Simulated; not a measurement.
# Cost against accuracy in the optics of MgCl2 (model structure)

Settings are changed, step by step, from a base run on MgCl2 (model structure). The structure is a model built here, which may or may not match a known phase.

Method: DFT, PBE, plane-wave PAW, default files, scalar-relativistic, independent-particle optical response without local fields.

## 1. Starting point

The cell holds 3 atoms: 2 Cl and 1 Mg. Cell: a = 3.564 Å, b = 3.564 Å, c = 29.191 Å, α = 90.0°, β = 90.0°, γ = 62.8°. All Co replaced by Mg in a single layer of CoCl2. Vacuum lies along c. The height across the vacuum is the one that the program set for its solve, not the one typed.

## 2. Relaxation

The structure was built or cut out here, so it is relaxed before any spectrum is computed.

This step: DFT, PBE, plane-wave PAW, default files, scalar-relativistic, relaxation.

The input, input.yaml:

```yaml
crystal:
  lattice:
    - [3.56388128, 0.0, 0.0]
    - [1.6317205, 3.16839676, 0.0]
    - [0.0, 0.0, 18.58947171]
  atoms:
    - { symbol: Cl, position: [0.0, 0.0, 0.57249815] }
    - { symbol: Cl, position: [0.35974931, 0.35974931, 0.42750185] }
    - { symbol: Mg, position: [0.67987465, 0.67987465, 0.5] }
  periodic: [true, true, false]
kpoints:
  mp_grid: { grid: [8, 8, 1] }
scf:
  occupations: { method: fermi_dirac, width: 0.05 }
hamiltonian:
  xc: pbe
  pseudopotentials: { kind: paw }
output:
  forces: true
  stress: true
relax:
  f_tol: 0.02
  max_steps: 50
  cell: {}
```

On the command line:

```
$ dft run input.yaml --threads 4 --pin off --max-ram 8192MiB --backend cpu --events-out ev --progress --plain --runs-dir out
```

Numbers of over 12 decimals in the logs are rounded to 6 here.

Log:

```text
[...]
F+E_penalty+E_count = -4088.40674378 eV   max|allowed force component| = 7.691e-5 eV/Å   (the final SCF, on the basis selected at the relaxed cell)
  cell:  # Å, volume = 341.2144 Å³
    - [3.672030, 0.086755, 0]
    - [1.758364, 3.224824, 0]
    - [0, 0, 29.190809]
  atoms:
    - { symbol: Cl, position: [0.013223, 0.013223, 0.365448] }
    - { symbol: Cl, position: [0.346527, 0.346527, 0.271378] }
    - { symbol: Mg, position: [0.679875, 0.679875, 0.318413] }
[key lines of the parts left out:]
SCF converged after 6 iterations
Free energy (F): -4088.406744 eV
Fermi energy:    -5.247878 eV
P = ½ c Tr σ = 0.0016 N/m
```

It took 3.1 s on 4 threads of AMD EPYC 9R45, shared host; peak memory 0.74 GiB.

With the open boundary the program solves in a cell lengthened to 29.2 Å along the normal; volumes below are of that cell.

Step by step:

| step | energy less that of the first step (eV) | largest force component (eV/Å) | volume (Å³) |
| --- | --- | --- | --- |
| 1 | 0.0000 | 0.4328 | 329.62 |
| 2 | -0.0454 | 0.1943 | 332.72 |
| 3 | -0.0692 | 0.0788 | 338.49 |
| 4 | -0.0790 | 0.0084 | 341.07 |
| 5 | -0.0791 | 0.0001 | 341.21 |
| 6* | -0.0792 | 0.0001 | 341.21 |

Relaxation steps marked * repeat the geometry before them on a plane-wave basis chosen anew for their cell, so energy and pressure can jump there.

Forces are held to the 4 operations that the run works with; a distortion that breaks them can't arise in this run.

| cell as run | before | after | change |
| --- | --- | --- | --- |
| a (Å) | 3.564 | 3.673 | +3.1 % |
| b (Å) | 3.564 | 3.673 | +3.1 % |
| γ (°) | 62.75 | 60.04 | -4.3 % |

The atoms that moved most (Å, along periodic axes as changes of fractional coordinates times the final cell, across vacuum about the mean position):

| atom | dx | dy | dz | length |
| --- | --- | --- | --- | --- |
| Cl2 | -0.072 | -0.044 | -0.025 | 0.088 |
| Cl1 | 0.072 | 0.044 | 0.025 | 0.088 |

Final coordinates:

```xyz
3
Lattice="3.6720 0.0868 0.0000 1.7584 3.2248 0.0000 0.0000 0.0000 29.1908" Properties=species:S:1:pos:R:3
Cl    0.0718    0.0438   10.6677
Cl    1.8818    1.1476    7.9217
Mg    3.6920    2.2515    9.2947
```

The relaxation ends with a largest force component of 7.7e-5 eV/Å.

## 3. Spectrum

The spectrum is a sum over vertical transitions between filled and empty bands at the fixed density, so many empty bands are needed.

This step: DFT, PBE, plane-wave PAW, default files, scalar-relativistic, independent-particle optical response without local fields.

The input, input.yaml:

```yaml
crystal:
  lattice:
    - [3.6720300711, 0.0867546817, 0.0]
    - [1.7583638463, 3.2248236853, 0.0]
    - [0.0, 0.0, 17.75]
  atoms:
    - { symbol: Cl, position: [0.0132225953, 0.0132225953, 0.577352183] }
    - { symbol: Cl, position: [0.3465267113, 0.3465267113, 0.422647817] }
    - { symbol: Mg, position: [0.6798746533, 0.6798746533, 0.5] }
kpoints:
  mp_grid: { grid: [8, 8, 1] }
scf:
  occupations: { method: fixed }
hamiltonian:
  xc: pbe
  pseudopotentials: { kind: paw }
output:
  optics:
    e_range: [0, 12]
    de: 0.05
    sigma: 0.15
    nscf_kmesh: { grid: [16, 16, 1] }
    bands: { spectra_wanted_up_to: 12 }
```

Log:

```text
[...]
Crystal: 3 atoms, lattice volume = 207.482 Å³
Basis set: ecut = 420 eV, 4051 PW (Γ)
Bands: 16, of which v1, the nominal top of the filled ones, is band 12 counted from 1 (11 counted from 0)
[...]
k-points: 21 of 64
[...]
SCF 1 converged in 8 iterations: F = -4088.406761 eV  dr2 = 1.61e-12
[...]
SCF converged after 8 iterations
Free energy (F): -4088.406761 eV
[...]
Fermi energy:    -5.012835 eV
[...]
(head of the table of spectra)
# eps_inf(xx yy zz) = 1.742975 1.743052 1.683601
# eps_inf_bands = all
# eps_inf_summed_bands(xx yy zz) = 1.717528 1.717608 1.659717
# eps_inf_completed(xx yy zz) = 1.742975 1.743052 1.683601
# k_sum = mesh_cells
# eps2_relative_error = 0.0005
# eps_inf_relative_error = 0.0050
# f_sum_n_eff(xx yy zz) = 12.114023 12.113368 12.164678 of n_electrons = 24.000000
# f_sum_n_eff_momentum_only(xx yy zz) = 15.576578 15.577292 15.646622
# n_bands = 35
# n_bands_set_by = photon_energy
# valid_up_to_ev = 16.176127
# evaluated_top_ev = 94.300000
# all_electron_strengths = true
# band_completion = completed
# lanczos_steps = 10
# wanted_up_to_ev = 12.000000
# change_inside_cells = 0.0016 (estimated)
```

Elapsed: 8.2 s, on 4 threads; peak memory 1.2 GiB; 31 s of CPU time.

Read-outs, printed or worked out from the files:

| Item | Value |
| --- | --- |
| static polarisability along x | 1.049 Å |
| onset (0.5 % absorbance, or the direct gap if higher) | 5.977 eV |
| strongest absorbance peak | 11.12 eV |
| peak absorbance | 19.66 % |
| least direct gap on the mesh | 5.977 eV |
| bands summed | 35 |
| spectra valid up to | 16.18 eV |
| program's estimate of the k-sum error in Im epsilon | 0.05 % |
| electrons in the f-sum | 12.11 |

Absorbance of the free sheet, E ∥ x or y against photon energy; read off at these points:

photon energy (eV), absorbance of the free sheet, E ∥ x or y (%) and a bar:
```
    5.500        0.0 
    5.750        0.0 
    6.000        1.4 ##
    6.250        2.3 ###
    6.500        2.2 ###
    6.750        2.2 ###
    7.000        2.3 ###
    7.250        2.6 ####
    7.500        4.0 ######
    7.750        5.3 ########
    8.000       12.2 ###################
    8.250       17.6 ###########################
    8.400       18.1 ############################
    8.500       17.1 ##########################
    8.750       13.2 ####################
    9.000       11.0 #################
    9.250       11.3 #################
    9.500       12.2 ###################
    9.750       14.7 #######################
    9.900       15.5 ########################
   10.000       15.1 #######################
   10.250       12.7 ###################
   10.500       13.8 #####################
   10.750       13.7 #####################
   11.000       18.4 ############################
   11.100       19.6 ##############################
   11.250       19.1 #############################
   11.500       15.2 #######################
   11.750       10.1 ###############
   12.000        8.0 ############
```

## 4. Cutoff, 300 eV

The geometry of step 3 again, with the cutoff changed.

A check of the basis size.

Edit input.yaml of step 3 so:

```diff
@@ -16,2 +16,4 @@
   pseudopotentials: { kind: paw }
+basis:
+  ecutwfc: 300
 output:
```

A lower cutoff is cheaper; the question is how far the property drifts.

Log:

```text
Warning: basis.ecutwfc = 300 eV is below the records' recommended 420 eV, and the density's cutoff is lower with it unless basis.ecutrho_ratio is high enough to keep the records' density cutoff: compare with a run at a higher cutoff
[...]
Crystal: 3 atoms, lattice volume = 207.482 Å³
Basis set: ecut = 300 eV, 2439 PW (Γ)
Bands: 16, of which v1, the nominal top of the filled ones, is band 12 counted from 1 (11 counted from 0)
[...]
k-points: 21 of 64
[...]
SCF 1 converged in 7 iterations: F = -4088.367830 eV  dr2 = 8.70e-12
[...]
SCF converged after 7 iterations
Free energy (F): -4088.367830 eV
[...]
Fermi energy:    -5.012350 eV
[...]
(head of the table of spectra)
# eps_inf(xx yy zz) = 1.742335 1.742411 1.682882
# eps_inf_bands = all
# eps_inf_summed_bands(xx yy zz) = 1.716820 1.716899 1.658934
# eps_inf_completed(xx yy zz) = 1.742335 1.742411 1.682882
# k_sum = mesh_cells
# eps2_relative_error = 0.0005
# eps_inf_relative_error = 0.0051
# f_sum_n_eff(xx yy zz) = 12.104491 12.103726 12.154840 of n_electrons = 24.000000
# f_sum_n_eff_momentum_only(xx yy zz) = 15.559328 15.559923 15.632697
# n_bands = 35
# n_bands_set_by = photon_energy
# valid_up_to_ev = 16.173185
# evaluated_top_ev = 94.350000
# all_electron_strengths = true
# band_completion = completed
# lanczos_steps = 8
# wanted_up_to_ev = 12.000000
# change_inside_cells = 0.0016 (estimated)
```

Run time: 6.1 s. Hardware: 4 threads; peak memory 0.98 GiB.

This step gave:

* onset (0.5 % absorbance, or the direct gap if higher): 5.979 eV
* peak absorbance: 19.59 %
* least direct gap on the mesh: 5.979 eV
* spectra valid up to: 16.17 eV
* electrons in the f-sum: 12.10

The absorbance of the free sheet has structure finer than the step of the table below, so its rows give means over 0.5 eV, whole bins alone (the curve runs from 0 to 12 eV). Peaks (eV: height): base run 8.40: 18.1, 9.90: 15.5, 11.10: 19.6; cutoff, 300 eV 8.40: 18.2, 9.90: 15.5, 11.10: 19.6.

The runs together. Table of absorbance of the free sheet by photon energy; means over each step:

| photon energy (eV) | base run (%) | cutoff, 300 eV (%) |
| --- | --- | --- |
| 5.0 | 0 | 0 |
| 5.5 | 0.00321 | 0.00308 |
| 6.0 | 1.28 | 1.27 |
| 6.5 | 2.22 | 2.23 |
| 7.0 | 2.32 | 2.32 |
| 7.5 | 3.93 | 3.93 |
| 8.0 | 11.9 | 11.8 |
| 8.5 | 16.4 | 16.5 |
| 9.0 | 11.5 | 11.5 |
| 9.5 | 12.5 | 12.5 |
| 10.0 | 14.5 | 14.5 |
| 10.5 | 13.4 | 13.4 |
| 11.0 | 17.5 | 17.4 |
| 11.5 | 15.1 | 15.1 |

The static polarisability stays at 1.05 Å, the least direct gap stays at 5.98 eV and the onset stays at 5.98 eV, in 74 % of the base run's time.

## 5. Sum at the mesh points, 15×15×1

How good is the plain sum over mesh points?

Edit input.yaml of step 4 so:

```diff
@@ -16,4 +16,2 @@
   pseudopotentials: { kind: paw }
-basis:
-  ecutwfc: 300
 output:
@@ -23,3 +21,4 @@
     sigma: 0.15
-    nscf_kmesh: { grid: [16, 16, 1] }
+    nscf_kmesh: { grid: [15, 15, 1] }
+    kdotp_interpolation: "off"
     bands: { spectra_wanted_up_to: 12 }
```

Log:

```text
[...]
Crystal: 3 atoms, lattice volume = 207.482 Å³
Basis set: ecut = 420 eV, 4051 PW (Γ)
Bands: 16, of which v1, the nominal top of the filled ones, is band 12 counted from 1 (11 counted from 0)
[...]
k-points: 21 of 64
[...]
SCF 1 converged in 8 iterations: F = -4088.406761 eV  dr2 = 1.61e-12
[...]
SCF converged after 8 iterations
Free energy (F): -4088.406761 eV
[...]
Fermi energy:    -5.012835 eV
[...]
(head of the table of spectra)
# eps_inf(xx yy zz) = 1.742923 1.743020 1.683764
# eps_inf_bands = all
# eps_inf_summed_bands(xx yy zz) = 1.717507 1.717608 1.659862
# eps_inf_completed(xx yy zz) = 1.742923 1.743020 1.683764
# k_sum = mesh_points (output.optics.kdotp_interpolation: off)
# eps_inf_relative_error = 0.0029
# f_sum_n_eff(xx yy zz) = 12.110203 12.110491 12.171184 of n_electrons = 24.000000
# f_sum_n_eff_momentum_only(xx yy zz) = 15.565130 15.565653 15.656195
# n_bands = 35
# n_bands_set_by = photon_energy
# valid_up_to_ev = 16.412510
# evaluated_top_ev = 94.300000
# all_electron_strengths = true
# band_completion = completed
# lanczos_steps = 9
# wanted_up_to_ev = 12.000000
```

Wall time 4.9 s (4 threads); peak memory 0.91 GiB.

Numbers from this step:

| Quantity | Value |
| --- | --- |
| least direct gap on the mesh | 5.977 eV |
| spectra valid up to | 16.41 eV |
| electrons in the f-sum | 12.11 |

The sum runs over mesh points 0.13 Å⁻¹ apart with no interpolation, so peaks are partly noise of the mesh and static values carry its error.

The runs together. Table of absorbance of the free sheet by photon energy; read off at these points:

| photon energy (eV) | base run (%) | sum at the mesh points, 15×15×1 (%) |
| --- | --- | --- |
| 5.500 | 0 | 2.0e-5 |
| 5.750 | 0.0377 | 0.0557 |
| 6.000 | 1.39 | 1.22 |
| 6.250 | 2.27 | 2.40 |
| 6.500 | 2.21 | 2.53 |
| 6.750 | 2.22 | 1.27 |
| 7.000 | 2.28 | 3.73 |
| 7.250 | 2.59 | 1.41 |
| 7.500 | 3.99 | 4.59 |
| 7.750 | 5.26 | 5.51 |
| 8.000 | 12.2 | 11.3 |
| 8.250 | 17.6 | 18.6 |
| 8.400 | 18.1 | 18.0 |
| 8.500 | 17.1 | 16.4 |
| 8.750 | 13.2 | 13.3 |
| 9.000 | 11.0 | 11.9 |
| 9.250 | 11.3 | 10.2 |
| 9.500 | 12.2 | 12.9 |
| 9.750 | 14.7 | 14.0 |
| 9.900 | 15.5 | 15.7 |
| 10.000 | 15.1 | 16.2 |
| 10.250 | 12.7 | 11.4 |
| 10.500 | 13.8 | 15.2 |
| 10.750 | 13.7 | 12.4 |
| 11.000 | 18.4 | 19.2 |
| 11.050 | 19.3 | 19.8 |
| 11.100 | 19.6 | 19.7 |
| 11.250 | 19.1 | 18.7 |
| 11.500 | 15.2 | 15.7 |
| 11.750 | 10.1 | 10.1 |
| 12.000 | 8.00 | 7.05 |

The static polarisability stays at 1.05 Å and the least direct gap stays at 5.98 eV, in 60 % of the base run's time.

## 6. The ladder

Times are for 4 threads of AMD EPYC 9R45, shared host. The series side by side:

| no. | run | static polarisability along x (Å) | least direct gap on the mesh (eV) | time | memory (GiB) |
| --- | --- | --- | --- | --- | --- |
| 1 | spectrum | 1.049 | 5.977 | 8.2 s | 1.2 |
| 2 | cutoff, 300 eV | 1.049 | 5.979 | 6.1 s | 0.98 |
| 3 | sum at the mesh points, 15×15×1 (k not converged) | 1.049 | 5.977 | 4.9 s | 0.91 |

## 7. Outcome

```json
{"static polarisability along x": "1.05 Å", "onset (0.5 % absorbance, or the direct gap if higher)": "5.98 eV", "strongest absorbance peak": "11.1 eV", "peak absorbance": "19.7 %"}
```

**Reading.** The static polarisability changes by under 1 % in “cutoff, 300 eV” and “sum at the mesh points, 15×15×1”. Lines 0.15 eV wide carry a tail of absorption under the direct gap, past the threshold already at 5.89 eV. Excitons and phonon-assisted transitions are missing, and so are local fields; PBE gaps are as a rule too small, which pulls the onset down and the polarisability up. In the base run ε includes the program's bounded estimate of what the bands above those summed add. In the base run the cell is 17.8 Å high, and the in-plane polarisability is (ε − 1) times that height over 4π; a run in another cell uses its own height.

[Logs are printed without paths, hosts, clocks, repeated set-up lines and the standing remarks that a program may print on its own settings, such as how far it seeks lower states.]

[Hosts, paths, dates, database ids (printed as entryN), source tags and the programs' standing remarks are cut or masked in the printed files.]
